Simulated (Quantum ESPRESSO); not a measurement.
# CrPdO2: energy against a fixed spin moment, part 2 of 2

Aim: the energy of CrPdO2 as a function of the total spin moment of its primitive cell.

Quantum ESPRESSO 7.5; PBEsol with U = 2.1 eV on Cr d (ortho-atomic projectors); plane waves with GBRV 1.5 PBEsol potentials, no spin-orbit coupling.

So far, absolute magnetization (μB): step 2 (No moment imposed) 3.11.

## (5) Moment fixed at 0.986 μB

File pw.in:

```
&CONTROL
  calculation = 'scf'
  prefix = 'pwscf'
  outdir = './tmp'
  pseudo_dir = './pseudo'
  disk_io = 'nowf'
  tprnfor = .true.
  tstress = .true.
/
&SYSTEM
  ibrav = 0
  nat = 4
  ntyp = 3
  ecutwfc = 40
  ecutrho = 280
  nbnd = 32
  occupations = 'smearing'
  smearing = 'fd'
  degauss = 0.00999582
  nspin = 2
  starting_magnetization(1) = 0.0704
  starting_magnetization(2) = 0
  starting_magnetization(3) = 0
  tot_magnetization = 0.986
/
&ELECTRONS
  conv_thr = 8d-09
  electron_maxstep = 150
  mixing_beta = 0.3
/
ATOMIC_SPECIES
Cr     51.9961 cr_pbesol_v1.5.uspp.F.UPF
Pd    106.4200 pd_pbesol_v1.4.uspp.F.UPF
O      15.9990 o_pbesol_v1.2.uspp.F.UPF
CELL_PARAMETERS bohr
   2.7817832283    1.6060632956   11.3750129743
  -2.7817832283    1.6060632956   11.3750129743
   0.0000000000   -3.2121265914   11.3750129743
ATOMIC_POSITIONS crystal
Cr      0.5000000000    0.5000000000    0.5000000000
Pd      0.0000000000    0.0000000000    0.0000000000
O       0.8886740900    0.8886740900    0.8886740900
O       0.1113259100    0.1113259100    0.1113259100
K_POINTS automatic
8 8 8 0 0 0
HUBBARD {ortho-atomic}
U Cr-3d 2.1000
```

The run is started by

```
> OMP_NUM_THREADS=1 mpirun -n 2 pw.x -nk 2 -in pw.in > pw.out
```

What it wrote:

```text
     [... lines left out ...]
Program PWSCF v.7.5 starts
     [... lines left out ...]
     number of atoms/cell      =            4
     [... lines left out ...]
     number of electrons       =        42.00 (up:  21.49, down:  20.51)
     number of Kohn-Sham states=           32
     kinetic-energy cutoff     =      40.0000  Ry
     charge density cutoff     =     280.0000  Ry
     scf convergence threshold =      8.0E-09
     [... lines left out ...]
     12 Sym. Ops., with inversion, found
     [... lines left out ...]
     number of k points=    65  Fermi-Dirac smearing, width (Ry)=  0.0100
     [... lines left out ...]
     iteration # 26     ecut=    40.00 Ry     beta= 0.30
     [... lines left out ...]
     Magnetic moment per site  (integrated on atomic sphere of radius R)
     atom   1 (R=0.130)  charge= 10.8756  magn=  1.5960
     atom   2 (R=0.133)  charge= 11.9857  magn= -0.5731
     atom   3 (R=0.130)  charge=  5.4492  magn= -0.1066
     atom   4 (R=0.130)  charge=  5.4492  magn= -0.1066
     [... lines left out ...]
     Tr[ns(  1)] (up, down, total) =   3.10523  1.16531  4.27054
     [... lines left out ...]
     the spin up/dw Fermi energies are    12.7514   14.6637 ev
!    total energy              =    -438.40426309 Ry
     estimated scf accuracy    <          2.8E-09 Ry
     smearing contrib. (-TS)   =      -0.01850695 Ry
     [... lines left out ...]
     total magnetization       =     0.99 Bohr mag/cell
     absolute magnetization    =     2.86 Bohr mag/cell
     convergence has been achieved in  26 iterations
     [... lines left out ...]
     Total force =     0.014922     Total SCF correction =     0.000017
     [... lines left out ...]
          total   stress  (Ry/bohr**3)                   (kbar)     P=      -41.97
     [... lines left out ...]
```

Run time: 5.4 min. Hardware: 2 MPI ranks of Intel Xeon Platinum 8259CL at 2.50GHz (Skylake/Cascade Lake), shared host; peak memory 0.39 GiB; 11 min of CPU time.

Numbers from this step:

```
magnetization                                 : 0.986 μB
absolute magnetization                        : 2.862 μB
half the difference of the two Fermi energies : -956.1 meV
largest moment                                : 1.596 μB
```

## (6) An input with a fault

As a test, an input with a fault in it is run.

Changes to pw.in since step 5:

```diff
@@ -15,3 +15,3 @@
   ecutrho = 280
-  nbnd = 32
+  nbnd = 31
   occupations = 'smearing'
@@ -20,6 +20,5 @@
   nspin = 2
-  starting_magnetization(1) = 0.0704
+  starting_magnetization(1) = 0.2143
   starting_magnetization(2) = 0
   starting_magnetization(3) = 0
-  tot_magnetization = 0.986
 /
@@ -27,4 +26,5 @@
   conv_thr = 8d-09
-  electron_maxstep = 150
-  mixing_beta = 0.3
+  electron_maxstep = 100
+  mixing_beta = 0.003
+  mixing_ndim = 1
 /
@@ -34,6 +34,6 @@
 O      15.9990 o_pbesol_v1.2.uspp.F.UPF
-CELL_PARAMETERS bohr
-   2.7817832283    1.6060632956   11.3750129743
-  -2.7817832283    1.6060632956   11.3750129743
-   0.0000000000   -3.2121265914   11.3750129743
+CELL_PARAMETERS angstrom
+   1.4720562901    0.8498920953    6.0193976397
+  -1.4720562901    0.8498920953    6.0193976397
+   0.0000000000   -1.6997841907    6.0193976397
 ATOMIC_POSITIONS crystal
```

What it wrote:

```text
     [... lines left out ...]
Program PWSCF v.7.5 starts
     [... lines left out ...]
     number of atoms/cell      =            4
     [... lines left out ...]
     number of electrons       =        42.00
     number of Kohn-Sham states=           31
     kinetic-energy cutoff     =      40.0000  Ry
     charge density cutoff     =     280.0000  Ry
     scf convergence threshold =      8.0E-09
     [... lines left out ...]
     12 Sym. Ops., with inversion, found
     [... lines left out ...]
     number of k points=    65  Fermi-Dirac smearing, width (Ry)=  0.0100
     [... lines left out ...]
     iteration # 19     ecut=    40.00 Ry     beta= 0.00
     [... lines left out ...]
[key lines of the parts left out:]
total energy              =    -438.47392352 Ry
total magnetization       =     2.72 Bohr mag/cell
```

It took 4 min on 2 MPI ranks; peak memory 0.39 GiB.

Residual by cycle:

cycle, log10 residual and a bar from the least value:
```
        1        2.7 ########################
        3        3.1 ##############################
        4        2.3 ###################
        6        2.0 ###############
        7        1.5 #######
        9        1.4 ######
       10        1.4 ######
       12        1.4 #####
       13        1.3 #####
       15        1.3 ####
       16        1.2 ###
       18        1.0
```

The run was cut off at its time limit.

After 18 cycles the residual stands at 10.

The fault put into the input: mixing far too weak.

## (7) The curve

The runs not shown differ in the target, the start and the number of states alone. The point at 2.92 μB is the free run, entered with slope zero.

Energy over the lowest against total spin moment:

| total spin moment (μB a cell) | energy over the lowest (meV a cell) |
| --- | --- |
| 0.00 | 2100 |
| 0.99 | 1419 |
| 1.48 | 873 |
| 1.97 | 291 |
| 2.47 | 76.5 |
| 2.92 | 0 |
| 2.96 | 0.542 |
| 3.45 | 131 |
| 3.95 | 424 |

The dE/dM by total spin moment:

| total spin moment (μB a cell) | dE/dM (meV/μB) |
| --- | --- |
| 0.00 | -1.06 |
| 0.99 | -956 |
| 1.48 | -1200 |
| 1.97 | -1035 |
| 2.47 | -286 |
| 2.92 | 0 |
| 2.96 | 29.7 |
| 3.45 | 461 |
| 3.95 | 768 |

Table of largest site moment by total spin moment:

| total spin moment (μB a cell) | largest site moment (μB) |
| --- | --- |
| 0.00 | 0.00124 |
| 0.99 | 1.60 |
| 1.48 | 2.05 |
| 1.97 | 2.35 |
| 2.47 | 2.40 |
| 2.92 | 2.42 |
| 2.96 | 2.42 |
| 3.45 | 2.44 |
| 3.95 | 2.46 |

## (8) Summary of results

| Quantity | Value |
| --- | --- |
| moment of the free run | 2.92 μB a cell |
| energy at zero total moment | 2100 meV a cell over the lowest |
| ΔE/ΔM² from the lowest point to 3.45 and to 2.47 μB | 466 and 367 meV/μB² |

At zero total moment the site moments vanish, so the 2100 meV a cell is the energy of forming them, the change of the Hubbard energy included. The points show one minimum alone. No converged point was had at 0.493 μB. The cell holds one seeded atom, so opposed orders, which may lie lower, cannot form in it. Energies are free energies at an electronic temperature of 1580 K, which lowers moments and differences where the moments are itinerant. The smearing term is large for its width, so states at the Fermi level are partly filled: at this level the cell is a metal or has a gap of a few widths at most.

[Logs and program files are shortened in this print: banners, set-up blocks, solver, clock and traceback lines can be left out without a mark of their own.]

[Logs are printed without paths, hosts, clocks, repeated set-up lines and the standing remarks that a program may print on its own settings, such as how far it seeks lower states.]

[Hosts, paths, dates, database ids (printed as entryN), source tags and the programs' standing remarks are cut or masked in the printed files.]

[Where a cell is said to come from a database of computed structures, the database is the Materials Project.]
